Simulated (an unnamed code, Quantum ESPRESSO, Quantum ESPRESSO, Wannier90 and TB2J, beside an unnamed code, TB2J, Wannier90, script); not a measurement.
**MnPd: exchange couplings from Wannier functions**

Aim: the exchange couplings of MnPd from a Wannier model by TB2J, checked against a sum over the plane-wave states themselves.

Program: Quantum ESPRESSO, Wannier90 and TB2J, beside the unnamed code. Level of theory: PBE, plane waves, collinear spins. Results are calculated unless marked as measured.

This account leaves out most program logs.

In doubt: a PseudoDojo file used here is known to give poor structures and forces (steps 2, 3, 4, 5, 6, 7, 8), which bears on pressures, cells, forces and phonons.

## (1) Set-up

The structure is cubic, space group Pm-3m (No. 221). The conventional cell has a = 3.110 Å, b = 3.110 Å, c = 3.110 Å, α = 90.00°, β = 90.00°, γ = 90.00°. Nearest to Mn lie 8 Pd at 2.69 Å. Pd has 8 Mn at 2.69 Å nearest. Farther neighbours are not listed.

The cell is taken from the Materials Project. The cell comes from a database of computed structures and need not be a phase that has been made.

## (2) The magnetic state

Isotropic couplings come from the two spin channels of a collinear state, so this run has no spin–orbit coupling. It also sets the energy scale for the windows.

Starting order: parallel moments.

scf.in

```
&control
  calculation = 'scf', prefix = 'w', outdir = './tmp', pseudo_dir = './pseudo'
/
&system
  ibrav = 0, nat = 2, ntyp = 2
  ecutwfc = 82
  occupations = 'smearing', smearing = 'fd', degauss = 0.003675
  nbnd = 29
  nspin = 2
  starting_magnetization(1) = 0.350
/
&electrons
  conv_thr = 1e-09, mixing_beta = 0.2, mixing_mode = 'plain', electron_maxstep = 100
/
CELL_PARAMETERS angstrom
 3.11012508 0.00000000 0.00000000
 0.00000000 3.11012508 0.00000000
 0.00000000 0.00000000 3.11012508
ATOMIC_SPECIES
 Mn 1.0 Mn.upf
 Pd 1.0 Pd.upf
ATOMIC_POSITIONS crystal
 Mn 0.00000000 0.00000000 0.00000000
 Pd 0.50000000 0.50000000 0.50000000
K_POINTS automatic
 5 5 5 0 0 0
```

The run is started by

```sh
> OMP_NUM_THREADS=1 mpirun -n 2 pw.x -nk 2 -in scf.in > scf.out
```

Read from the output:

| Item | Value |
| --- | --- |
| Fermi energy | 17.63 eV |
| magnetization | 4.49 μB |
| absolute magnetization | 4.56 μB |

Spin moment in the sphere by atom:

```csv
atom,spin moment in the sphere (μB)
Mn1,3.96
Pd2,0.39
```

The run ends ferromagnetic, in the typed pattern.

## (3) Non-self-consistent run

This interface needs every point of a uniform mesh, without symmetry, and many empty states for the outer window.

nscf.in

```
&control
  calculation = 'nscf', prefix = 'w', outdir = './tmp', pseudo_dir = './pseudo', verbosity = 'low'
/
&system
  ibrav = 0, nat = 2, ntyp = 2
  ecutwfc = 82
  occupations = 'smearing', smearing = 'fd', degauss = 0.003675
  nbnd = 46
  nspin = 2
  starting_magnetization(1) = 0.350
  nosym = .true., noinv = .true.
/
&electrons
  conv_thr = 1e-09, mixing_beta = 0.2, mixing_mode = 'plain', electron_maxstep = 100, diago_full_acc = .true.
/
CELL_PARAMETERS angstrom
 3.11012508 0.00000000 0.00000000
 0.00000000 3.11012508 0.00000000
 0.00000000 0.00000000 3.11012508
ATOMIC_SPECIES
 Mn 1.0 Mn.upf
 Pd 1.0 Pd.upf
ATOMIC_POSITIONS crystal
 Mn 0.00000000 0.00000000 0.00000000
 Pd 0.50000000 0.50000000 0.50000000
K_POINTS crystal
125
 0.0000000000 0.0000000000 0.0000000000 0.00800000
 0.0000000000 0.0000000000 0.2000000000 0.00800000
 0.0000000000 0.0000000000 0.4000000000 0.00800000
 ... (the rest of the uniform mesh)
```

The run is started by

```sh
> OMP_NUM_THREADS=1 mpirun -n 2 pw.x -nk 2 -in nscf.in > nscf.out
```

## (4) The interface to Wannier90, spin up

Overlaps and projections are written for Wannier90; the same call with spin_component = 'down' serves the other channel.

pw2wan.in

```
&inputpp
  outdir = './tmp', prefix = 'w', seedname = 'w_up'
  write_mmn = .true., write_amn = .true., spin_component = 'up'
/
```

The run is started by

```sh
> OMP_NUM_THREADS=1 mpirun -n 2 pw2wannier90.x -in pw2wan.in > pw2wannier90_up.out
```

## (5) Wannier90, spin up

The subspace is chosen for smoothness across the zone with the frozen states kept; with no localisation steps the functions are the projections of the trial orbitals on that subspace.

w_up.win

```
num_wann = 18
num_bands = 38
exclude_bands = 1-8
dis_win_max = 60.9
dis_froz_max = 20.63
dis_num_iter = 100
dis_conv_tol = 1e-7
dis_mix_ratio = 0.8
num_iter = 0
conv_tol = 1e-6
conv_window = 4
num_print_cycles = 50
guiding_centres = true
write_hr = true
write_xyz = true
begin projections
f=0.000000,0.000000,0.000000:s;p;d
f=0.500000,0.500000,0.500000:s;p;d
end projections
begin unit_cell_cart
ang
 3.11012508 0.00000000 0.00000000
 0.00000000 3.11012508 0.00000000
 0.00000000 0.00000000 3.11012508
end unit_cell_cart
begin atoms_frac
Mn 0.00000000 0.00000000 0.00000000
Pd 0.50000000 0.50000000 0.50000000
end atoms_frac
mp_grid = 5 5 5
begin kpoints
 0.0000000000 0.0000000000 0.0000000000
 0.0000000000 0.0000000000 0.2000000000
 0.0000000000 0.0000000000 0.4000000000
 ... (the rest of the uniform mesh)
end kpoints
```

The run is started by

```sh
> OMP_NUM_THREADS=1 mpirun -n 2 wannier90.x w_up > wannier90_up.out
```

Read from the output:

- gauge-invariant spread: 11.94 Å²
- diagonal spread: 0 Å²
- off-diagonal spread: 9.056 Å²
- total spread: 21.00 Å²

Interpolated by postw90 (geninterp) along a path through the zone, the model misses the run's bands near the Fermi energy by 18 meV r.m.s. (68 meV at most).

## (6) Wannier90, spin down

w_dn.win is the same file as w_up.win; the overlaps are those of the other spin channel.

The run is started by

```sh
> OMP_NUM_THREADS=1 mpirun -n 2 wannier90.x w_dn > wannier90_dn.out
```

This step gave:

| Quantity | Value |
| --- | --- |
| gauge-invariant spread | 12.30 Å² |
| diagonal spread | 0 Å² |
| off-diagonal spread | 9.409 Å² |
| total spread | 21.71 Å² |

Interpolated by postw90 (geninterp) along a path through the zone, the model misses the run's bands near the Fermi energy by 11 meV r.m.s. (60 meV at most).

## (7) Couplings by TB2J, mesh 5×5×5

TB2J builds Green's functions from the two spin models and rotates the on-site exchange splitting of each magnetic atom.

The run is started by

```sh
> OMP_NUM_THREADS=1 wann2J.py --posfile POSCAR --efermi 17.6344 --kmesh 5 5 5 --elements Mn --prefix_up w_up --prefix_down w_dn --emin -9.6 --nz 60 --rcut 8 --np 1 --output_path TB2J_results > tb2j.out
```

exchange.out, its first lines:

```text
==========================================================================================
Information:
Exchange parameters generated by TB2J 0.9.22
 Input from collinear Wannier90 data.
 Tight binding data from ./.
 Prefix of wannier function files:w_up and w_dn.
Warning: Please check if the noise level of Wannier function Hamiltonian to make sure it is much smaller than the exchange values.

Wannier90 WS interpolation: global ndegen Wigner-Seitz weights (scheme 1).

==========================================================================================
Cell (Angstrom):
3.11012508  0.00000000  0.00000000
0.00000000  3.11012508  0.00000000
0.00000000  0.00000000  3.11012508

==========================================================================================
Atoms:
(Note: charge and magmoms only count the wannier functions.)
Atom number        x             y             z       w_charge  w_magmom
Mn1             0.00000000    0.00000000    0.00000000    6.7297    4.1859
Pd1             1.55506254    1.55506254    1.55506254   10.2740    0.2985
Total                                                    17.0037    4.4844

==========================================================================================
Orbitals used in decomposition:
The name of the orbitals for the decomposition:
Mn1 : ['orb_1', 'orb_2', 'orb_3', 'orb_4', 'orb_5', 'orb_6', 'orb_7', 'orb_8', 'orb_9']

==========================================================================================
Exchange:
    i      j          R        J_iso(meV)          vector          distance(A)
----------------------------------------------------------------------------------------
   Mn1   Mn1   ( -1,   0,   0) -5.9096   (-3.110,  0.000,  0.000)  3.110
J_iso: -5.9096
Combined J tensor (meV) [J = Jiso*I + DMI_antisymmetric + Jani_symmetric]:
[[-5.91  0.    0.  ]
 [ 0.   -5.91  0.  ]
 [ 0.    0.   -5.91]]
----------------------------------------------------------------------------------------
   Mn1   Mn1   (  0,  -1,   0) -5.9120   ( 0.000, -3.110,  0.000)  3.110
J_iso: -5.9120
Combined J tensor (meV) [J = Jiso*I + DMI_antisymmetric + Jani_symmetric]:
[[-5.912  0.     0.   ]
 [ 0.    -5.912  0.   ]
 [ 0.     0.    -5.912]]
----------------------------------------------------------------------------------------
   Mn1   Mn1   (  0,   0,  -1) -6.0269   ( 0.000,  0.000, -3.110)  3.110
J_iso: -6.0269
Combined J tensor (meV) [J = Jiso*I + DMI_antisymmetric + Jani_symmetric]:
[[-6.027  0.     0.   ]
 [ 0.    -6.027  0.   ]
 [ 0.     0.    -6.027]]
----------------------------------------------------------------------------------------
   Mn1   Mn1   (  0,   0,   1) -6.0269   ( 0.000,  0.000,  3.110)  3.110
J_iso: -6.0269
Combined J tensor (meV) [J = Jiso*I + DMI_antisymmetric + Jani_symmetric]:
[[-6.027  0.     0.   ]
 [ 0.    -6.027  0.   ]
 [ 0.     0.    -6.027]]
```

## (8) Couplings by TB2J, mesh 7×7×7

A finer mesh tests the convergence of the sums.

The run is started by

```sh
> OMP_NUM_THREADS=1 wann2J.py --posfile POSCAR --efermi 17.6344 --kmesh 7 7 7 --elements Mn --prefix_up w_up --prefix_down w_dn --emin -9.6 --nz 60 --rcut 8 --np 1 --output_path TB2J_results > tb2j.out
```

From the coarser to the finer mesh the mean of the nearest shell goes from -5.95 to -4.67 meV, so these sums are not converged.

## (9) The force theorem without a model

The same theorem can be summed over the plane-wave states with the whole exchange field, which needs no model and serves as the reference.

input.yaml

```yaml
crystal:
  lattice:
    - [3.11012508, 0.0, 0.0]
    - [0.0, 3.11012508, 0.0]
    - [0.0, 0.0, 3.11012508]
  atoms:
    - { symbol: Mn, position: [0.0, 0.0, 0.0], spin: 3.5 }
    - { symbol: Pd, position: [0.5, 0.5, 0.5] }
magnetization:
  spin_polarized: true
kpoints:
  mp_grid: { grid: [5, 5, 5] }
scf:
  occupations: { method: fermi_dirac, width: 0.1 }
  max_iter: 120
hamiltonian:
  xc: pbe
output:
  eigenstates:
    nscf_kmesh: { grid: [8, 8, 8] }
    top_band: c49
    exchange_couplings: { magnetic: [{ species: Mn }], moments: rigid }
```

The run is started by

```sh
> dft run input.yaml --threads 2 --pin off --max-ram 5120MiB --backend cpu --events-out ev --progress --plain --runs-dir out
```

Elapsed: 5.5 s, on 2 threads; peak memory 0.34 GiB.

Both sets by shell (meV; means, or a range where the pairs of a shell differ clearly):

```csv
pair,distance (Å),pairs,TB2J,without a model
Mn-Mn,3.110,6,-4.67,-6.30
Mn-Mn,4.398,12,-0.610,0.225
Mn-Mn,5.387,8,0.553,-0.106
Mn-Mn,6.220,6,0.522,-0.00387
Mn-Mn,6.954,24,-0.174,-0.319
```

## (10) Summary of results

```json
{"J of Mn-Mn at 3.110 Å, TB2J (E = −Σ J e·e, ordered pairs)": "-4.67 meV", "J of Mn-Mn at 3.110 Å, without a model": "-6.30 meV", "r.m.s. difference over the listed pairs": "35 % of the reference"}
```

In words: For the strongest shell of the reference, Mn-Mn at 3.110 Å, TB2J gives -4.67 meV and the sum without a model -6.30 meV; over all listed pairs the two differ by 35 % of the reference (r.m.s.). The TB2J set misses by more than a quarter, so it isn't confirmed. TB2J takes the on-site part of the exchange splitting and leaves out spin-dependent hoppings, so its couplings hang on the Wannier functions; known faults of TB2J with misplaced Wannier centres can add to a miss. The reference is free of that choice, but its convergence in the mesh wasn't tested. Potentials (norm-conserving and PAW), meshes and smearings (0.05 and 0.1 eV) differ too, and the largest site moments are 3.96 and 3.93 μB. Summed over the listed shells with the signs of this state, the reference couplings are negative, so they speak against it. Pd carries a moment too, and its couplings are in neither set. Both rotate rigid moments at a frozen potential, which can miss size and sign. The typed state was kept; it was not shown to be the lowest, and a real sample may order otherwise.

[Logs and program files are shortened in this print: banners, set-up blocks, solver, clock and traceback lines can be left out without a mark of their own.]

[Logs are printed without paths, hosts, clocks, repeated set-up lines and the standing remarks that a program may print on its own settings, such as how far it seeks lower states.]

[Hosts, paths, dates, database ids (printed as entryN), source tags and the programs' standing remarks are cut or masked in the printed files.]

[Where a cell is said to come from a database of computed structures, the database is the Materials Project.]

[Lattice constants of own cells that a recipe calls measured were typed without a cited source.]

[This study's Quantum ESPRESSO runs used version 7.5.]
